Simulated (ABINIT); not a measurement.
# BN (Qingsongite): Bethe-Salpeter spectra with ABINIT

Aim: follow the lowest exciton of BN (Qingsongite) as the mesh is refined.

Program: ABINIT 10.8.3. Level of theory: PBE and many-body steps on it, plane waves. Results are calculated unless marked as measured.

This is a report of a sequence of runs, with most program output left out.

**1. The starting structure**

The structure is cubic, space group F-43m (No. 216). Conventional cell: a = 3.615 Å, b = 3.615 Å, c = 3.615 Å, α = 90.00°, β = 90.00°, γ = 90.00°. B has 4 N at 1.57 Å nearest. Nearest to N lie 4 B at 1.57 Å. Farther neighbours and most contacts between anions are not listed.

As a file:

```cif
data_structure
_symmetry_space_group_name_H-M 'F-43m'
_symmetry_Int_Tables_number 216
_cell_length_a 3.6150
_cell_length_b 3.6150
_cell_length_c 3.6150
_cell_angle_alpha 90.000
_cell_angle_beta 90.000
_cell_angle_gamma 90.000
_cell_volume 47.24
loop_
_atom_site_label
_atom_site_type_symbol
_atom_site_symmetry_multiplicity
_atom_site_Wyckoff_symbol
_atom_site_fract_x
_atom_site_fract_y
_atom_site_fract_z
_atom_site_occupancy
B1 B 4 a 0.00000 0.00000 0.00000 1
N1 N 4 d 0.25000 0.25000 0.75000 1
```

The cell and positions come from the Crystallography Open Database and are kept as given unless a step says otherwise.

**2. Empty states on the mesh, 8×8×8 mesh, 76 bands**

This step: ABINIT 10.8.3; DFT, PBE, plane waves, norm-conserving pseudopotentials.

The sums over transitions need many empty states on a uniform mesh; this step solves for them.

The input, run.abi:

```
acell 3*1.0 Angstrom
rprim 
  -0.000000000000 1.807500000000 1.807500000000
  1.807500000000 0.000000000000 1.807500000000
  1.807500000000 1.807500000000 -0.000000000000
ntypat 2
znucl 5 7
natom 2
typat 1 2
xred 
  0.000000000000 0.000000000000 0.000000000000
  0.250000000000 0.250000000000 0.250000000000
pp_dirpath "pseudos"
pseudos "B.upf, N.upf"
ecut 36
ngkpt 8 8 8
nshiftk 1
shiftk 0 0 0
kptopt 1
chksymbreak 0
irdden 1
istwfk *1
nband 76
prtvol 0
optdriver 6
gwr_task "HDIAGO"
paral_kgb 0
occopt 1
indata_prefix "in"
outdata_prefix "out"
tmpdata_prefix "tmp"
```

Started as:

```
> OMP_NUM_THREADS=1 mpirun -n 4 abinit run.abi > log
```

Run time: 8.4 s. Hardware: 4 MPI ranks of Arm Neoverse V1, shared host; peak memory 0.38 GiB.

This step gave:

```yaml
gap: 4.535 eV
k_of_the_valence_top: 0, 0, 0
k_of_the_conduction_bottom: 0.5, 0.5, 0
least_direct_gap: 8.878 eV
k_points_computed: 29
lowest_point_of_the_top_converged_band_above_the_valence_top: 156.1506 eV
```

On this mesh the gap is 4.535 eV.

The density comes from a self-consistent run that is not shown.

**3. Screening, 8×8×8 mesh, 68 bands, screening to 239.5 eV**

The RPA dielectric matrix is built and inverted for each q.

This step: RPA screening on PBE, plane waves, norm-conserving pseudopotentials.

Changes to run.abi since step 2:

```diff
@@ -20,10 +20,11 @@
 chksymbreak 0
-irdden 1
 istwfk *1
-nband 76
-prtvol 0
-optdriver 6
-gwr_task "HDIAGO"
-paral_kgb 0
 occopt 1
+irdwfk 1
+optdriver 3
+nband 68
+ecuteps 8.8
+inclvkb 2
+awtr 1
+symchi 1
 indata_prefix "in"
```

It took 50 s on 4 MPI ranks; peak memory 0.65 GiB; 3.3 min of CPU time.

This step gave:

| Item | Value |
| --- | --- |
| ε∞ with local fields, on this mesh, along the program's q direction | 4.310 |
| the same without local fields | 4.661 |
| plasma frequency | 30.56 eV |
| plane waves in the screening matrix | 113 |

Local fields lower ε∞ by 8 %.

**4. Self-energy, 8×8×8 mesh, 68 bands, screening to 239.5 eV**

The self-energy is evaluated for the states that the input lists, and the levels follow from it, in one-shot runs by the linearised quasiparticle equation.

This step: G0W0 on PBE, plane waves, norm-conserving pseudopotentials.

Changes to run.abi since step 3:

```diff
@@ -23,8 +23,17 @@
 irdwfk 1
-optdriver 3
+optdriver 4
 nband 68
+gwcalctyp 0
+ecutsigx 36
+symsigma 1
+nkptgw 2
+kptgw 
+  0.0000000000 0.0000000000 0.0000000000
+  0.5000000000 0.5000000000 0.0000000000
+bdgw 
+  2 7
+  3 6
 ecuteps 8.8
-inclvkb 2
-awtr 1
-symchi 1
+irdscr 1
+ppmodel 1
 indata_prefix "in"
```

The job ended after 6.7 s (4 MPI ranks; peak memory 0.65 GiB; 27 s of CPU time).

Numbers from this step:

```
G0W0 gap on the points computed              : 6.008 eV
starting gap on the mesh                     : 4.535 eV
k of the valence top                         : 0, 0, 0
k of the conduction bottom                   : 0.5, 0.5, 0
least direct G0W0 gap on the computed points : 10.93 eV
```

The gap on the mesh goes from 4.53 eV to 6.01 eV, a correction of +1.47 eV.

The gap opens by 1.473 eV; the next steps shift the empty bands rigidly by 1.473 eV. The least direct G0W0 gap is 10.930 eV, so this shift leaves the direct transitions −0.58 eV off.

**5. Excitons**

Optical absorption needs the electron-hole interaction, solved here in a basis of vertical transitions on the mesh.

This step: Bethe-Salpeter equation on PBE with a scissors shift, plane waves, norm-conserving pseudopotentials.

Changes to run.abi since step 4:

```diff
@@ -23,17 +23,17 @@
 irdwfk 1
-optdriver 4
-nband 68
-gwcalctyp 0
-ecutsigx 36
-symsigma 1
-nkptgw 2
-kptgw 
-  0.0000000000 0.0000000000 0.0000000000
-  0.5000000000 0.5000000000 0.0000000000
-bdgw 
-  2 7
-  3 6
-ecuteps 8.8
+optdriver 99
+bs_calctype 1
+mbpt_sciss 1.473 eV
+bs_loband 2
+nband 7
+bs_exchange_term 1
+bs_coulomb_term 11
+bs_coupling 0
+bs_algorithm 1
+bs_freq_mesh 0 16 0.1 eV
+zcut 0.15 eV
+ecuteps 4
+ecutwfn 18
+inclvkb 2
 irdscr 1
-ppmodel 1
 indata_prefix "in"
```

It took 7.6 min on 4 MPI ranks; peak memory 0.58 GiB; 30 min of CPU time.

This step gave:

```
direct gap of the transition levels                            : 10.35 eV
transitions in the window                                      : 4608
first strong exciton (over a fiftieth of the strongest listed) : 9.776 eV
lowest state                                                   : 9.776 eV
binding of the lowest state below the direct gap               : 0.5749 eV
Coulomb term of one mesh cell                                  : 0.5208 eV
```

The binding is 1.1 times the screened Coulomb term of one mesh cell (0.52 eV), so it is not shown settled.

The lowest state lies at 9.776 eV, 0.575 eV under the direct gap.

Lines within 3 meV are set at the lowest of them, and the highest group, which the list may cut short, is left out. Lines of the exciton spectrum (strongest = 100):

```csv
position (eV),lines merged,"oscillator strength, relative"
9.776,6,70
9.791,2,0.0
9.807,1,0.0
10.167,1,56
10.171,2,100
10.195,3,0.3
```

The ε₂ has structure finer than the step of the table below, so its rows give means over 0.5 eV, whole bins alone (the curve runs from 0 to 15.9 eV). Peaks (eV: height): BSE 10.20: 20.7, 11.10: 15.1, 12.20: 15.2, 15.10: 6.11; no electron-hole interaction 11.30: 8.24, 11.80: 9.71, 13.10: 16.5; Kohn-Sham, no shift 9.80: 8.13, 10.30: 9.74, 11.60: 16.4, 14.40: 11.7.

Mean over the three Cartesian directions of q; broadening 0.15 eV; transition window only. Limits: finite bands, cutoff and mesh; exciton not shown settled in the k mesh. ε₂ against photon energy; means over each step:

```csv
photon energy (eV),BSE,no electron-hole interaction,"Kohn-Sham, no shift"
0.5,0.00372,0.00238,0.00341
1.0,0.00754,0.00480,0.00690
1.5,0.0115,0.00732,0.0106
2.0,0.0158,0.00999,0.0145
2.5,0.0205,0.0128,0.0188
3.0,0.0258,0.0159,0.0236
3.5,0.0319,0.0194,0.0291
4.0,0.0391,0.0232,0.0355
4.5,0.0477,0.0277,0.0433
5.0,0.0583,0.0329,0.0528
5.5,0.0718,0.0391,0.0649
6.0,0.0895,0.0467,0.0808
6.5,0.114,0.0561,0.103
7.0,0.148,0.0681,0.135
7.5,0.201,0.0841,0.186
8.0,0.290,0.106,0.284
8.5,0.463,0.139,0.616
9.0,0.926,0.191,1.80
9.5,4.02,0.293,5.04
10.0,13.5,0.662,7.49
10.5,16.0,1.91,8.71
11.0,11.7,5.28,8.20
11.5,10.4,7.59,13.5
12.0,13.6,8.60,13.7
12.5,10.8,8.35,10.3
13.0,6.02,13.8,6.11
13.5,4.69,13.5,6.54
14.0,4.39,10.0,8.05
14.5,4.80,6.13,10.8
15.0,5.42,6.49,6.23
15.5,4.66,8.26,2.17
```

**6. Triplet (no exchange term)**

Changes to run.abi since step 5:

```diff
@@ -27,4 +27,4 @@
 bs_loband 2
-nband 7
-bs_exchange_term 1
+nband 6
+bs_exchange_term 0
 bs_coulomb_term 11
@@ -32,3 +32,3 @@
 bs_algorithm 1
-bs_freq_mesh 0 16 0.1 eV
+bs_freq_mesh 0 14 0.1 eV
 zcut 0.15 eV
```

Run time: 2.6 min. Hardware: 4 MPI ranks; peak memory 0.43 GiB.

The lowest triplet lies at 9.784 eV; without spin-orbit coupling triplets are dark, so no spectrum is read. It stands above the singlet of this mesh, which can only come from a narrower window.

**7. Beyond Tamm-Dancoff**

Changes to run.abi since step 6:

```diff
@@ -28,5 +28,5 @@
 nband 6
-bs_exchange_term 0
+bs_exchange_term 1
 bs_coulomb_term 11
-bs_coupling 0
+bs_coupling 1
 bs_algorithm 1
```

Elapsed: 19 min, on 4 MPI ranks; peak memory 1.5 GiB.

Numbers from this step:

| Quantity | Value |
| --- | --- |
| direct gap of the transition levels | 10.35 eV |
| transitions in the window | 3072 |
| lowest state | 9.79 eV |
| binding of the lowest state below the direct gap | 0.5613 eV |
| Coulomb term of one mesh cell | 0.5208 eV |

The binding is 1.1 times the screened Coulomb term of one mesh cell (0.52 eV), so it is not shown settled.

The lowest state lies at 9.790 eV, 0.561 eV under the direct gap.

**8. RPA with local fields (no direct term)**

Changes to run.abi since step 7:

```diff
@@ -27,8 +27,8 @@
 bs_loband 2
-nband 6
+nband 7
 bs_exchange_term 1
-bs_coulomb_term 11
-bs_coupling 1
-bs_algorithm 1
-bs_freq_mesh 0 14 0.1 eV
+bs_coulomb_term 0
+bs_coupling 0
+bs_algorithm 2
+bs_freq_mesh 0 16 0.1 eV
 zcut 0.15 eV
@@ -38,2 +38,4 @@
 irdscr 1
+bs_haydock_niter 300
+bs_haydock_tol -0.02 0
 indata_prefix "in"
```

Wall time 11 s (4 MPI ranks); peak memory 0.57 GiB.

This step gave:

```
direct gap of the transition levels : 10.35 eV
transitions in the window           : 4608
```

The ε₂ has structure finer than the step of the table below, so its rows give means over 0.5 eV, whole bins alone (the curve runs from 0 to 15.9 eV). Peaks (eV: height): BSE 11.80: 8.54, 13.30: 14.7, 14.70: 7.38; no electron-hole interaction 11.30: 8.24, 11.80: 9.71, 13.10: 16.5; Kohn-Sham, no shift 9.80: 8.13, 10.30: 9.74, 11.60: 16.4, 14.40: 11.7.

Mean over the three Cartesian directions of q; broadening 0.15 eV; transition window only. Limits: finite bands, cutoff and mesh. Table of ε₂ by photon energy; means over each step:

```csv
photon energy (eV),BSE,no electron-hole interaction,"Kohn-Sham, no shift"
0.5,0.00222,0.00238,0.00341
1.0,0.00454,0.00480,0.00690
1.5,0.00691,0.00732,0.0106
2.0,0.00940,0.00999,0.0145
2.5,0.0120,0.0128,0.0188
3.0,0.0149,0.0159,0.0236
3.5,0.0181,0.0194,0.0291
4.0,0.0217,0.0232,0.0355
4.5,0.0259,0.0277,0.0433
5.0,0.0307,0.0329,0.0528
5.5,0.0364,0.0391,0.0649
6.0,0.0433,0.0467,0.0808
6.5,0.0518,0.0561,0.103
7.0,0.0628,0.0681,0.135
7.5,0.0771,0.0841,0.186
8.0,0.0969,0.106,0.284
8.5,0.126,0.139,0.616
9.0,0.172,0.191,1.80
9.5,0.261,0.293,5.04
10.0,0.579,0.662,7.49
10.5,1.65,1.91,8.71
11.0,4.52,5.28,8.20
11.5,6.50,7.59,13.5
12.0,7.63,8.60,13.7
12.5,7.19,8.35,10.3
13.0,11.8,13.8,6.11
13.5,12.8,13.5,6.54
14.0,9.96,10.0,8.05
14.5,6.09,6.13,10.8
15.0,6.37,6.49,6.23
15.5,7.63,8.26,2.17
```

**9. Dielectric constant by perturbation theory**

The response to a uniform field gives ε∞, a yardstick for the screening that GW builds on its mesh.

This step: DFT, PBE, linear response to an electric field, plane waves, norm-conserving pseudopotentials.

The input, run.abi:

```
acell 3*1.0 Angstrom
rprim 
  -0.000000000000 1.807500000000 1.807500000000
  1.807500000000 0.000000000000 1.807500000000
  1.807500000000 1.807500000000 -0.000000000000
ntypat 2
znucl 5 7
natom 2
typat 1 2
xred 
  0.000000000000 0.000000000000 0.000000000000
  0.250000000000 0.250000000000 0.250000000000
pp_dirpath "pseudos"
pseudos "B.upf, N.upf"
ecut 36
ngkpt 12 12 12
nshiftk 1
shiftk 0.5 0.5 0.5
chksymbreak 0
ndtset 3
nband 4
occopt 1
istwfk *1
nstep 60
tolwfr1 1e-18
iscf2 -3
rfelfd2 2
kptopt2 2
getwfk2 1
tolwfr2 1e-18
rfelfd3 3
kptopt3 2
getwfk3 1
getddk3 2
tolvrs3 1e-08
rfdir 1 1 1
nqpt2 1
nqpt3 1
qpt 0 0 0
prtwf3 0
prtden 0
optforces1 0
optstress1 0
kptopt1 1
indata_prefix "in"
outdata_prefix "out"
tmpdata_prefix "tmp"
```

Elapsed: 2.1 min, on 4 MPI ranks; peak memory 0.43 GiB; 8.3 min of CPU time.

The field response gives a mean ε∞ of 4.54, which the model screening below takes as its input.

**10. Model screening**

This step: Bethe-Salpeter equation on PBE with a scissors shift, plane waves, norm-conserving pseudopotentials.

The input, run.abi:

```
acell 3*1.0 Angstrom
rprim 
  -0.000000000000 1.807500000000 1.807500000000
  1.807500000000 0.000000000000 1.807500000000
  1.807500000000 1.807500000000 -0.000000000000
ntypat 2
znucl 5 7
natom 2
typat 1 2
xred 
  0.000000000000 0.000000000000 0.000000000000
  0.250000000000 0.250000000000 0.250000000000
pp_dirpath "pseudos"
pseudos "B.upf, N.upf"
ecut 36
ngkpt 8 8 8
nshiftk 1
shiftk 0 0 0
kptopt 1
chksymbreak 0
istwfk *1
occopt 1
irdwfk 1
optdriver 99
bs_calctype 1
mbpt_sciss 1.473 eV
bs_loband 2
nband 7
bs_exchange_term 1
bs_coulomb_term 21
bs_coupling 0
bs_algorithm 2
bs_freq_mesh 0 16 0.1 eV
zcut 0.15 eV
ecuteps 4
ecutwfn 18
inclvkb 2
mdf_epsinf 4.54
irdden 1
bs_haydock_niter 300
bs_haydock_tol -0.02 0
indata_prefix "in"
outdata_prefix "out"
tmpdata_prefix "tmp"
```

The job ended after 1.8 min (4 MPI ranks; peak memory 0.58 GiB).

This step gave:

```
direct gap of the transition levels : 10.35 eV
transitions in the window           : 4608
Coulomb term of one mesh cell       : 0.4941 eV
```

**11. Empty states on the mesh, 12×12×12 mesh, 18 bands**

This step: DFT, PBE, plane waves, norm-conserving pseudopotentials.

The input, run.abi:

```
acell 3*1.0 Angstrom
rprim 
  -0.000000000000 1.807500000000 1.807500000000
  1.807500000000 0.000000000000 1.807500000000
  1.807500000000 1.807500000000 -0.000000000000
ntypat 2
znucl 5 7
natom 2
typat 1 2
xred 
  0.000000000000 0.000000000000 0.000000000000
  0.250000000000 0.250000000000 0.250000000000
pp_dirpath "pseudos"
pseudos "B.upf, N.upf"
ecut 36
ngkpt 12 12 12
nshiftk 1
shiftk 0.11 0.21 0.31
kptopt 3
chksymbreak 0
iscf -2
irdden 1
istwfk *1
nband 18
nbdbuf 4
tolwfr 1e-09
nstep 60
prtvol 0
indata_prefix "in"
outdata_prefix "out"
tmpdata_prefix "tmp"
```

The job ended after 1.8 min (4 MPI ranks; peak memory 0.64 GiB).

This step gave:

| Property | Result |
| --- | --- |
| gap | 4.571 eV |
| k of the valence top | 0.0092, 0.0175, 0.0258 |
| k of the conduction bottom | 0.0092, -0.4825, -0.4742 |
| least direct gap | 8.879 eV |
| k points computed | 1728 |
| lowest point of the top converged band, above the valence top | 29.34 eV |

On this mesh the gap is 4.571 eV.

**12. Denser, shifted k mesh (12×12×12)**

This step: Bethe-Salpeter equation on PBE with a scissors shift, plane waves, norm-conserving pseudopotentials.

Changes to run.abi since step 11:

```diff
@@ -20,10 +20,23 @@
 chksymbreak 0
-iscf -2
+istwfk *1
+occopt 1
+irdwfk 1
+optdriver 99
+bs_calctype 1
+mbpt_sciss 1.473 eV
+bs_loband 2
+nband 6
+bs_exchange_term 1
+bs_coulomb_term 21
+bs_coupling 0
+bs_algorithm 2
+bs_freq_mesh 0 16 0.1 eV
+zcut 0.15 eV
+ecuteps 3
+ecutwfn 18
+inclvkb 2
+mdf_epsinf 4.54
 irdden 1
-istwfk *1
-nband 18
-nbdbuf 4
-tolwfr 1e-09
-nstep 60
-prtvol 0
+bs_haydock_niter 300
+bs_haydock_tol -0.02 0
 indata_prefix "in"
```

Wall time 7 min (4 MPI ranks); peak memory 2.9 GiB; 28 min of CPU time.

Numbers from this step:

```
direct gap of the transition levels : 10.35 eV
transitions in the window           : 10368
Coulomb term of one mesh cell       : 0.3294 eV
```

Mean over the three Cartesian directions of q; broadening 0.15 eV; transition window only. Limits: finite bands, cutoff and mesh; exciton not shown settled in the k mesh. ε₂ against photon energy; read off at these points:

```csv
photon energy (eV),BSE,no electron-hole interaction,"Kohn-Sham, no shift"
0.0,0,0,0
0.5,0.0033,0.0021,0.003
1.0,0.00673,0.0042,0.006
1.5,0.0103,0.0064,0.00923
2.0,0.0142,0.0087,0.0127
2.5,0.0184,0.0112,0.0164
3.0,0.0231,0.0139,0.0206
3.5,0.0286,0.0169,0.0254
4.0,0.0350,0.0203,0.031
4.5,0.0427,0.0242,0.0378
5.0,0.0522,0.0287,0.0460
5.5,0.0642,0.0341,0.0565
6.0,0.0800,0.0407,0.0703
6.5,0.101,0.0489,0.089
7.0,0.132,0.0593,0.116
7.5,0.177,0.0731,0.159
8.0,0.251,0.0921,0.235
8.5,0.386,0.120,0.426
9.0,0.687,0.163,1.56
9.5,1.71,0.243,3.94
10.0,12.6,0.446,6.51
10.5,21.1,1.68,7.43
11.0,11.5,4.09,8.59
11.5,11.9,6.57,11.1
12.0,11.5,7.51,13.9
12.5,9.23,8.71,11.4
13.0,5.28,11.2,7.52
13.5,3.57,14.0,5.72
14.0,2.65,11.1,3.89
14.5,2.43,7.36,4.15
15.0,2.19,5.69,4.41
15.5,2.78,3.83,3.62
```

(Continued in part 2 of 2.)

[Paths, hosts, dates, memory and timing lines, banners, echoed tables and standing remarks are left out of the program output.]

[Logs are printed without paths, hosts, clocks, repeated set-up lines and the standing remarks that a program may print on its own settings, such as how far it seeks lower states.]

[Runs of the session that timed out or met a known fault of the program may be left out.]

[Hosts, paths, dates, database ids (printed as entryN), source tags and the programs' standing remarks are cut or masked in the printed files.]

[G0W0 gaps are taken among the corrected bands and points alone; a level outside them can change the order at an edge.]

[Where the unnamed code stands beside ABINIT at settings called matched, ABINIT's density can come from a denser mesh and the files from another edition; pairs whose starting gaps differed by over 0.03 eV were left out, so agreement reads better than it is.]
